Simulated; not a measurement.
# ScAs (Fm-3m): phonons along a line and the smearing

Aim: see how the phonons of ScAs (Fm-3m) along the first symmetry line respond to the electronic smearing.

Calculated with an electronic-structure code; DFT PBEsol, scalar-relativistic, plane waves, PAW; PAW set soft_1.

### 1. The structure

It takes space group Fm-3m (No. 225, cubic). Conventional cell: a = 5.464 Å, b = 5.464 Å, c = 5.464 Å, α = 90.00°, β = 90.00°, γ = 90.00°. Sc has 6 As at 2.73 Å nearest. As has 6 Sc at 2.73 Å nearest. Farther neighbours are not listed.

### 2. Relaxation

The structure is brought to rest under this functional.

input.yaml reads:

```yaml
crystal:
  lattice:
    - [0.0, 2.732, 2.732]
    - [2.732, 0.0, 2.732]
    - [2.732, 2.732, 0.0]
  atoms:
    - { symbol: Sc, position: [0.0, 0.0, 0.0] }
    - { symbol: As, position: [0.5, 0.5, 0.5] }
kpoints:
  mp_grid: { grid: [10, 10, 10] }
hamiltonian:
  xc: pbesol
  pseudopotentials: { kind: paw, paw: { folder: soft_1 }, xc_functional: pbe }
scf:
  occupations: { method: gaussian, width: 0.1 }
output:
  forces: true
  stress: true
  eigenvalues: true
relax:
  adjacent_minimum: "off"
  f_tol: 0.005
  max_steps: 80
  cell: { stress_tol: 0.05 }
```

Run with:

```bash
$ dft run input.yaml --threads 4 --pin off --max-ram 12288MiB --backend cpu --events-out ev --progress --plain --runs-dir out
```

Numbers of over 12 decimals in the logs are rounded to 6 here.

Log:

```text
[the first part of the log is left out]
  E_xc         = -157.029805
  E_vxc        = -181.404588  (∫ρ·V_xc dr)
  E_paw        = -2937.637516  (= ΣΔE_a)
  E_vpaw       = -285.000855  (= ΣTr[D̂ρ^β])
  E_aug_tail   = 0.000030  (compensation charges beyond the density's cutoff)
  E_ewald      = -2589.805430
  E_core_change = 1.095455  (= ΣΔE_core)
  E_smearing   = -0.002433  (= −TS)
  E_closure    = 0.000000  (closes the sum)
  Σ components = -6927.243369   (vs F -6927.243369, Δ=0.00e0)
--- Forces (eV/Å), atoms counted from 1 ---
  atom   1  Sc    -0.00000000     0.00000000     0.00000000
  atom   2  As    -0.00000000     0.00000000     0.00000000
  max |Σ_I F_I| component: 3.81e-30 eV/Å
--- Stress (GPa, compression-positive) ---
       -0.003836      -0.000000       0.000000
       -0.000000      -0.003836      -0.000000
       -0.000000      -0.000000      -0.003836
  P = ⅓ Tr σ = -0.0038 GPa (-0.038 kbar)
--- Band table (eV; the first three rows and the last of 47) ---
  k-point 0: bands = ["-38.2196", "-23.6685", "-23.6685", "-23.6507", "-23.6507", "-23.6507", "-16.9163", "-16.9163", "-16.9163", "-0.7789", "11.9938", "11.9938", "11.9938", "12.0009", "12.0009", "12.0009", "12.4897"]
  k-point 1: bands = ["-38.2188", "-23.6688", "-23.6688", "-23.6507", "-23.6506", "-23.6506", "-16.9272", "-16.9166", "-16.9166", "-0.6535", "10.6995", "11.0864", "11.0864", "12.1844", "12.1844", "12.5869", "13.4624"]
  k-point 2: bands = ["-38.2165", "-23.6695", "-23.6695", "-23.6506", "-23.6501", "-23.6501", "-16.9553", "-16.9173", "-16.9173", "-0.2971", "9.0948", "10.2093", "10.2093", "12.4998", "12.4998", "12.8325", "14.7222"]
  k-point 46: bands = ["-38.2080", "-23.6695", "-23.6671", "-23.6504", "-23.6490", "-23.6473", "-16.9898", "-16.9726", "-16.9518", "1.0270", "7.6545", "8.2333", "8.6320", "12.7882", "13.6444", "13.8866", "14.0471"]
--- Relaxed structure (4 steps of the walk, 4 accepted, 1 SCFs on fresh bases) ---
  F+E_penalty+E_count = -6927.24336914 eV   max|allowed force component| = 8.875e-31 eV/Å   (the final SCF, on the basis selected at the relaxed cell)
  cell:  # Å, volume = 39.5836 Å³
    - [0, 2.704966, 2.704966]
    - [2.704966, 0, 2.704966]
    - [2.704966, 2.704966, 0]
  atoms:
    - { symbol: Sc, position: [0, 0, 0] }
    - { symbol: As, position: [0.5, 0.5, 0.5] }
```

Elapsed: 3.4 s, on 4 threads of Arm Neoverse V1, shared host; peak memory 0.36 GiB; 12 s of CPU time.

The steps of the relaxation:

```csv
step,energy less that of the first step (eV),largest force component (eV/Å),pressure (GPa),volume (Å³)
1,0.0000,0.0000,-2.60,40.78
2,-0.0050,0.0000,2.03,38.76
3,-0.0101,0.0000,-0.09,39.62
4,-0.0101,0.0000,0.00,39.58
5,-0.0100,0.0000,0.00,39.58
```

The log counts 1 steps on a newly chosen plane-wave basis, not all of them marked here; energy and pressure can jump at such steps.

```
conventional cell, symmetrised  before  after  change
                         a (Å)   5.464  5.410  -1.0 %
                         b (Å)   5.464  5.410  -1.0 %
                         c (Å)   5.464  5.410  -1.0 %
              volume (Å³/atom)   20.39  19.79  -2.9 %
```

Final coordinates:

```
Sc As
1.0
     0.00000    2.70497    2.70497
     2.70497    0.00000    2.70497
     2.70497    2.70497    0.00000
Sc As
1 1
Cartesian
  0.0000 0.0000 0.0000
  2.7050 2.7050 2.7050
```

Numbers from this step:

```
pressure          : -0.003836 GPa
volume per atom   : 19.79 Å³/atom
metallic on mesh  : yes
gap on the k-mesh : 0 eV
```

The largest force is now zero by symmetry and the largest stress component 0.0038 GPa, small enough for phonons.

### 3. Wavevectors along a line: Fermi–Dirac smearing of 0.1 eV

Each wavevector is solved by itself, so no interpolation smooths a dip of the branch.

input.yaml reads:

```yaml
crystal:
  lattice:
    - [0.0, 2.7049655207, 2.7049655207]
    - [2.7049655207, 0.0, 2.7049655207]
    - [2.7049655207, 2.7049655207, 0.0]
  atoms:
    - { symbol: Sc, position: [0.0, 0.0, 0.0] }
    - { symbol: As, position: [0.5, 0.5, 0.5] }
kpoints:
  mp_grid: { grid: [16, 16, 16] }
hamiltonian:
  xc: pbesol
  pseudopotentials: { kind: paw, paw: { folder: soft_1 }, xc_functional: pbe }
scf:
  occupations: { method: fermi_dirac, width: 0.1 }
output:
  eigenvalues: true
phonons:
  method: dfpt
  qpoints:
    - [0, 0, 0]
    - [0.0625, 0.0, 0.0625]
    - [0.1875, 0.0, 0.1875]
    - [0.3125, 0.0, 0.3125]
    - [0.4375, 0.0, 0.4375]
```

Log:

```text
[...]
Crystal: 2 atoms, lattice volume = 39.584 Å³
Basis set: ecut = 420 eV, 749 PW (Γ), exchange–correlation on 54×54×54 points (8 copies of the dense FFT grid, shifted against one another)
Bands: 17, of which v1, the nominal top of the filled ones, is band 13 counted from 1 (12 counted from 0)
Symmetry: 48 space group operations
k-points: 145 of 4096
[...]
SCF iter   1: F=—  HF=-6927.376125 eV  |F-HF|=—  |Δ(HF+E_count)|=         —  Δρ=3.72e-2  dr2=5.08e-1  ethr=3.10e-3  ⟨swp⟩=5.0  Hψ=10330  notcnv=0
[...]
SCF iter  10: F=-6927.247610 eV  HF=-6927.247610 eV  |F-HF|=0.00e0  |Δ(HF+E_count)|=  5.45e-10  Δρ=9.85e-8  dr2=1.48e-12  ethr=1.00e-12  ⟨swp⟩=4.0  Hψ=12566  notcnv=0
SCF 1 converged in 10 iterations: F = -6927.247610 eV  dr2 = 1.48e-12
[...]
NSCF: frozen V_eff on 145 k-points
[...]
DFPT response loops at q = (0, 0, 0) (fractional): preconditioner auto → Kerker (q_TF=auto, 2.544 Å⁻¹) (partly filled bands, converged f_vac=0.000); β = 1.00, the filter's whole step (`scf.mixing.beta` (0.50) is not read by the response loops under this deck's `scf.mixing.preconditioner`; to damp them name `kerker` or `kerker_dos`, under which they read `scf.mixing.beta`, and type it under 1.00, their step now; both keys bind the ground state too); Broyden in place of MSR1
[...]
SCF converged after 10 iterations
Free energy (F): -6927.247610 eV
[...]
Internal energy: -6927.237738 eV  (E = F + TS)
E sigma→0 (E₀):  -6927.242674 eV
Entropy (-TS):   -0.009872 eV (-4.936 meV/atom)
Fermi energy:    10.981352 eV
[...]
--- Band table (eV; the first three rows and the last of 145) ---
  k-point 0: bands = [... 9 lower, -0.7782, 11.9942, 11.9942, 11.9942, 12.0016, 12.0016, 12.0016, 12.4901]
  k-point 1: bands = [... 9 lower, -0.7288, 11.2540, 11.4578, 11.4578, 12.1152, 12.1152, 12.4390, 13.0110]
  k-point 2: bands = [... 9 lower, -0.5837, 10.3066, 10.8499, 10.8499, 12.2464, 12.2464, 12.6591, 13.7750]
  k-point 144: bands = [... 9 lower, 1.0499, 7.9109, 7.9109, 8.5176, 13.2861, 13.2861, 13.9320, 14.0478]
--- Phonons (Γ-DFPT): 2 representative perturbations + reference (Σ response iterations 6) ---
  ASR residual: 1.663e-4 → 0.000e0 eV/Å²; symmetrization residual: 3.123e-7 eV/Å²
  ASR residual per site (eV/Å²): 1.66e-4 8.49e-5
  Γ frequencies (cm⁻¹): 0.00 0.00 0.00 249.29 249.29 249.29
  non-analytic LO–TO correction: not included (Born effective charges unavailable; polar crystals: no LO–TO splitting at Γ)
--- Phonons (arbitrary-q DFPT): 5 explicit q-points ---
  q = [0, 0, 0] (of the zone-centre solve; hermiticity 9.73e-8, symmetrization 2.93e-12): 0.00 0.00 0.00 249.29 249.29 249.29
  q = [0.0625, 0, 0.0625] (4 solved perturbations in 3616 linear systems a pass and spin channel, the states on 1160 of 4096 k-point pairs; hermiticity 1.43e-7, symmetrization 2.87e-11): 21.74 21.74 49.72 244.23 248.62 248.62
[...]
sum rule: each row above includes the acoustic sum rule's correction from the zone centre's row sums; it moved no ω² by more than (1.00 cm⁻¹)²
```

It took 4.6 min on 4 threads; peak memory 2.1 GiB; 18 min of CPU time.

Each wavevector solved by linear response. Frequency against |q| along the line:

```
|q| along the line (Å⁻¹)  mode 1 = mode 2 (cm⁻¹)  mode 3 (cm⁻¹)  mode 4 (cm⁻¹)  mode 5 (cm⁻¹)  mode 6 (cm⁻¹)
                   0.000                       0              0            249            249            249
                   0.145                    21.7           49.7            244            249            249
                   0.435                    60.2            139            242            248            248
                   0.726                    89.5            185            220            246            246
                   1.016                     106            137            238            238            248
```

### 4. Phonons along a line: Fermi–Dirac smearing of 0.25 eV

Each wavevector is solved by itself, so no interpolation smooths a dip of the branch.

input.yaml, as its differences from that of step 3:

```diff
@@ -14,3 +14,3 @@
 scf:
-  occupations: { method: fermi_dirac, width: 0.1 }
+  occupations: { method: fermi_dirac, width: 0.25 }
 output:
```

Wider smearing eases the sum over k-points of a metal but moves the result away from its zero-temperature value.

Log:

```text
band count auto-derived: 19 (N_el = 26.0; filled up to band 13; 17 by the electrons, moments and atoms)
[...]
Crystal: 2 atoms, lattice volume = 39.584 Å³
Basis set: ecut = 420 eV, 749 PW (Γ), exchange–correlation on 54×54×54 points (8 copies of the dense FFT grid, shifted against one another)
Bands: 19, of which v1, the nominal top of the filled ones, is band 13 counted from 1 (12 counted from 0)
Symmetry: 48 space group operations
k-points: 145 of 4096
[...]
SCF iter   1: F=—  HF=-6927.413528 eV  |F-HF|=—  |Δ(HF+E_count)|=         —  Δρ=3.74e-2  dr2=5.30e-1  ethr=3.10e-3  ⟨swp⟩=5.0  Hψ=11118  notcnv=0
[...]
SCF iter  10: F=-6927.278600 eV  HF=-6927.278600 eV  |F-HF|=3.64e-12  |Δ(HF+E_count)|=  5.09e-11  Δρ=1.08e-7  dr2=5.88e-12  ethr=1.00e-12  ⟨swp⟩=3.5  Hψ=11988  notcnv=0
SCF 1 converged in 10 iterations: F = -6927.278600 eV  dr2 = 5.88e-12
[...]
SCF converged after 10 iterations
Free energy (F): -6927.278600 eV
[...]
Internal energy: -6927.190892 eV  (E = F + TS)
E sigma→0 (E₀):  -6927.234746 eV
Entropy (-TS):   -0.087708 eV (-43.854 meV/atom)
Fermi energy:    10.980169 eV
[...]
--- Band table (eV; the first three rows and the last of 145) ---
  k-point 0: bands = [... 9 lower, -0.7856, 11.9935, 11.9935, 11.9935, 12.0027, 12.0027, 12.0027, 12.5004, ... 2 higher]
  k-point 1: bands = [... 9 lower, -0.7362, 11.2521, 11.4564, 11.4564, 12.1231, 12.1231, 12.4417, 13.0154, ... 2 higher]
  k-point 2: bands = [... 9 lower, -0.5911, 10.3036, 10.8489, 10.8489, 12.2552, 12.2552, 12.6633, 13.7784, ... 2 higher]
  k-point 144: bands = [... 9 lower, 1.0406, 7.9080, 7.9080, 8.5148, 13.2942, 13.2942, 13.9410, 14.0614, ... 2 higher]
[...]
ASR residual: 9.181e-4 → 0.000e0 eV/Å²; symmetrization residual: 4.688e-8 eV/Å²
  ASR residual per site (eV/Å²): 9.18e-4 3.80e-7
  Γ frequencies (cm⁻¹): 0.00 0.00 0.00 250.37 250.37 250.37
[...]
--- Phonons (arbitrary-q DFPT): 5 explicit q-points ---
[...]
```

It took 5.5 min on 4 threads; peak memory 2.3 GiB.

Each wavevector solved by linear response. The frequency by |q| along the line:

```csv
|q| along the line (Å⁻¹),mode 1 = mode 2 (cm⁻¹),mode 3 (cm⁻¹),mode 4 (cm⁻¹),mode 5 (cm⁻¹),mode 6 (cm⁻¹)
0.000,0,0,250,250,250
0.145,21.2,49.7,247,250,250
0.435,59.1,139,234,249,249
0.726,88.0,182,218,248,248
1.016,104,134,244,244,249
```

Against step 3 (now smearing width 0.25 eV), the free energy moves by -15.5 meV an atom.

### 5. Phonons along a line: Fermi–Dirac smearing of 0.04 eV

Each wavevector is solved by itself, so no interpolation smooths a dip of the branch.

input.yaml, as its differences from that of step 4:

```diff
@@ -14,3 +14,3 @@
 scf:
-  occupations: { method: fermi_dirac, width: 0.25 }
+  occupations: { method: fermi_dirac, width: 0.04 }
 output:
```

Narrower smearing comes nearer the zero-temperature value but asks more of the mesh.

Log:

```text
[...]
Crystal: 2 atoms, lattice volume = 39.584 Å³
Basis set: ecut = 420 eV, 749 PW (Γ), exchange–correlation on 54×54×54 points (8 copies of the dense FFT grid, shifted against one another)
Bands: 17, of which v1, the nominal top of the filled ones, is band 13 counted from 1 (12 counted from 0)
Symmetry: 48 space group operations
k-points: 145 of 4096
[...]
SCF iter   1: F=—  HF=-6927.371433 eV  |F-HF|=—  |Δ(HF+E_count)|=         —  Δρ=3.72e-2  dr2=5.06e-1  ethr=3.10e-3  ⟨swp⟩=5.2  Hψ=10445  notcnv=0
[...]
SCF iter  10: F=-6927.243364 eV  HF=-6927.243364 eV  |F-HF|=0.00e0  |Δ(HF+E_count)|=  5.62e-10  Δρ=1.00e-7  dr2=1.52e-12  ethr=1.00e-12  ⟨swp⟩=4.0  Hψ=12531  notcnv=0
SCF 1 converged in 10 iterations: F = -6927.243364 eV  dr2 = 1.52e-12
[...]
SCF converged after 10 iterations
Free energy (F): -6927.243364 eV
[...]
Internal energy: -6927.241545 eV  (E = F + TS)
E sigma→0 (E₀):  -6927.242454 eV
Entropy (-TS):   -0.001819 eV (-0.909 meV/atom)
Fermi energy:    10.995127 eV
[...]
--- Band table (eV; the first three rows and the last of 145) ---
  k-point 0: bands = [... 9 lower, -0.7774, 11.9935, 11.9935, 11.9935, 12.0024, 12.0024, 12.0024, 12.4893]
  k-point 1: bands = [... 9 lower, -0.7281, 11.2543, 11.4581, 11.4581, 12.1146, 12.1146, 12.4389, 13.0108]
  k-point 2: bands = [... 9 lower, -0.5829, 10.3069, 10.8500, 10.8500, 12.2457, 12.2457, 12.6589, 13.7748]
  k-point 144: bands = [... 9 lower, 1.0508, 7.9112, 7.9112, 8.5180, 13.2855, 13.2855, 13.9314, 14.0467]
[...]
ASR residual: 8.324e-5 → 0.000e0 eV/Å²; symmetrization residual: 2.436e-7 eV/Å²
  ASR residual per site (eV/Å²): 7.43e-5 8.32e-5
  Γ frequencies (cm⁻¹): 0.00 0.00 0.00 249.08 249.08 249.08
[...]
--- Phonons (arbitrary-q DFPT): 5 explicit q-points ---
[...]
```

The job ended after 4.7 min (4 threads; peak memory 2.1 GiB).

Each wavevector solved by linear response. Frequency against |q| along the line:

```csv
|q| along the line (Å⁻¹),mode 1 = mode 2 (cm⁻¹),mode 3 (cm⁻¹),mode 4 (cm⁻¹),mode 5 (cm⁻¹),mode 6 (cm⁻¹)
0.000,0,0,249,249,249
0.145,21.6,49.7,241,248,248
0.435,60.4,139,243,248,248
0.726,89.6,186,220,246,246
1.016,106,137,236,236,248
```

Against step 3 (now smearing width 0.04 eV), the free energy moves by +2.1 meV an atom.

### 6. Phonons along a line: Methfessel–Paxton smearing of 0.2 eV

The smearing blurs the Fermi surface that screens the phonons; a Methfessel–Paxton width blurs it less than a thermal one.

input.yaml, as its differences from that of step 5:

```diff
@@ -14,3 +14,3 @@
 scf:
-  occupations: { method: fermi_dirac, width: 0.04 }
+  occupations: { method: methfessel_paxton, width: 0.2 }
 output:
```

Log:

```text
[...]
Crystal: 2 atoms, lattice volume = 39.584 Å³
Basis set: ecut = 420 eV, 749 PW (Γ), exchange–correlation on 54×54×54 points (8 copies of the dense FFT grid, shifted against one another)
Bands: 17, of which v1, the nominal top of the filled ones, is band 13 counted from 1 (12 counted from 0)
Symmetry: 48 space group operations
k-points: 145 of 4096
[...]
SCF iter   1: F=—  HF=-6927.370552 eV  |F-HF|=—  |Δ(HF+E_count)|=         —  Δρ=3.72e-2  dr2=5.05e-1  ethr=3.10e-3  ⟨swp⟩=4.9  Hψ=10166  notcnv=0
[...]
SCF iter  10: F=-6927.242720 eV  HF=-6927.242720 eV  |F-HF|=1.82e-12  |Δ(HF+E_count)|=  5.58e-10  S|Δr|=    0.00e0  Δρ=9.95e-8  dr2=1.51e-12  ethr=1.00e-12  ⟨swp⟩=4.0  Hψ=12566  notcnv=0
SCF 1 converged in 10 iterations: F = -6927.242720 eV  dr2 = 1.51e-12
[...]
SCF converged after 10 iterations
Stability not checked: this state was not tested for a lower state beside it, because cold or Methfessel-Paxton smearing, or corrected tetrahedra, fill the levels in a way that the test cannot read (fill_not_monotonic; see scf.lower_state_search)
Free energy (F): -6927.242720 eV
[...]
Internal energy: -6927.242326 eV  (E = F + TS)
E sigma→0 (E₀):  -6927.242621 eV
Entropy (-TS):   -0.000393 eV (-0.197 meV/atom)
Fermi energy:    10.991190 eV
Step filling:    the computed levels leave a gap of 0.0360 eV = 0.2 smearing widths at the electron count; against every level under it full and every level over it empty, smearing changes F+E_penalty+E_count by -0.321 meV and its σ→0 estimate by -0.223 meV
[...]
--- Band table (eV; the first three rows and the last of 145) ---
  k-point 0: bands = [... 9 lower, -0.7773, 11.9933, 11.9933, 11.9933, 12.0026, 12.0026, 12.0026, 12.4891]
  k-point 1: bands = [... 9 lower, -0.7279, 11.2543, 11.4581, 11.4581, 12.1144, 12.1144, 12.4389, 13.0107]
  k-point 2: bands = [... 9 lower, -0.5827, 10.3070, 10.8501, 10.8501, 12.2455, 12.2455, 12.6588, 13.7747]
  k-point 144: bands = [... 9 lower, 1.0511, 7.9113, 7.9113, 8.5180, 13.2853, 13.2853, 13.9311, 14.0464]
[...]
ASR residual: 8.731e-5 → 0.000e0 eV/Å²; symmetrization residual: 2.325e-7 eV/Å²
  ASR residual per site (eV/Å²): 3.42e-5 8.73e-5
  Γ frequencies (cm⁻¹): 0.00 0.00 0.00 249.47 249.47 249.47
[...]
--- Phonons (arbitrary-q DFPT): 5 explicit q-points ---
[...]
```

Wall time 4.9 min (4 threads); peak memory 2.1 GiB; 19 min of CPU time.

Each wavevector solved by linear response. Table of frequency by |q| along the line:

| \|q\| along the line (Å⁻¹) | mode 1 = mode 2 (cm⁻¹) | mode 3 (cm⁻¹) | mode 4 (cm⁻¹) | mode 5 (cm⁻¹) | mode 6 (cm⁻¹) |
| --- | --- | --- | --- | --- | --- |
| 0.000 | 0 | 0 | 249 | 249 | 249 |
| 0.145 | 21.8 | 49.7 | 243 | 248 | 248 |
| 0.435 | 60.4 | 139 | 244 | 248 | 248 |
| 0.726 | 89.6 | 186 | 220 | 246 | 246 |
| 1.016 | 106 | 137 | 236 | 236 | 248 |

Against step 3 (now occupations Methfessel-Paxton and smearing width 0.2 eV), the free energy moves by +2.4 meV an atom.

### 7. Smearing and the soft branch

The lowest frequency by |q| along the line:

```
|q| along the line (Å⁻¹)  fermi dirac 0.1 eV, k 16x16x16 (cm⁻¹)  fermi dirac 0.25 eV, k 16x16x16 (cm⁻¹)  fermi dirac 0.04 eV, k 16x16x16 (cm⁻¹)  methfessel paxton 0.2 eV, k 16x16x16 (cm⁻¹)
                   0.000                                      0                                       0                                       0                                            0
                   0.145                                   21.7                                    21.2                                    21.6                                         21.8
                   0.435                                   60.2                                    59.1                                    60.4                                         60.4
                   0.726                                   89.5                                    88.0                                    89.6                                         89.6
                   1.016                                    106                                     104                                     106                                          106
```

### 8. Results

```yaml
phonon_run_of_the_rows_without_a_label_of_their_own: PBEsol, k 16×16×16
lowest_branch_at_the_last_solved_point_fermi_dirac_0p1_ev: 106 cm⁻¹ at |q| = 1.02 Å⁻¹
lowest_branch_at_the_last_solved_point_fermi_dirac_0p25_ev: 104 cm⁻¹ at |q| = 1.02 Å⁻¹
lowest_branch_at_the_last_solved_point_fermi_dirac_0p04_ev: 106 cm⁻¹ at |q| = 1.02 Å⁻¹
lowest_branch_at_the_last_solved_point_methfessel_paxton_0p2_ev: 106 cm⁻¹ at |q| = 1.02 Å⁻¹
```

In words: No branch softens by more than 4 % of the top frequency as the smearing narrows, so no anomaly that hangs on the smearing shows at these points. The line holds 5 wavevectors, so a narrow dip between them would be missed. Between Fermi–Dirac 0.25 eV and Fermi–Dirac 0.04 eV the largest change, with modes counted by rank of frequency, is in mode 4 at |q| = 0.435 Å⁻¹, from 234 to 243 cm⁻¹. Where branches cross, a count by rank can hide a softening. At the narrowest width the k mesh may not resolve the Fermi surface, so part of the change can be mesh noise. The PAW files were made for PBE; under other functionals the run regenerates their frozen core.

[Logs are printed without paths, hosts, clocks, repeated set-up lines and the standing remarks that a program may print on its own settings, such as how far it seeks lower states.]

[Hosts, paths, dates, database ids (printed as entryN), source tags and the programs' standing remarks are cut or masked in the printed files.]
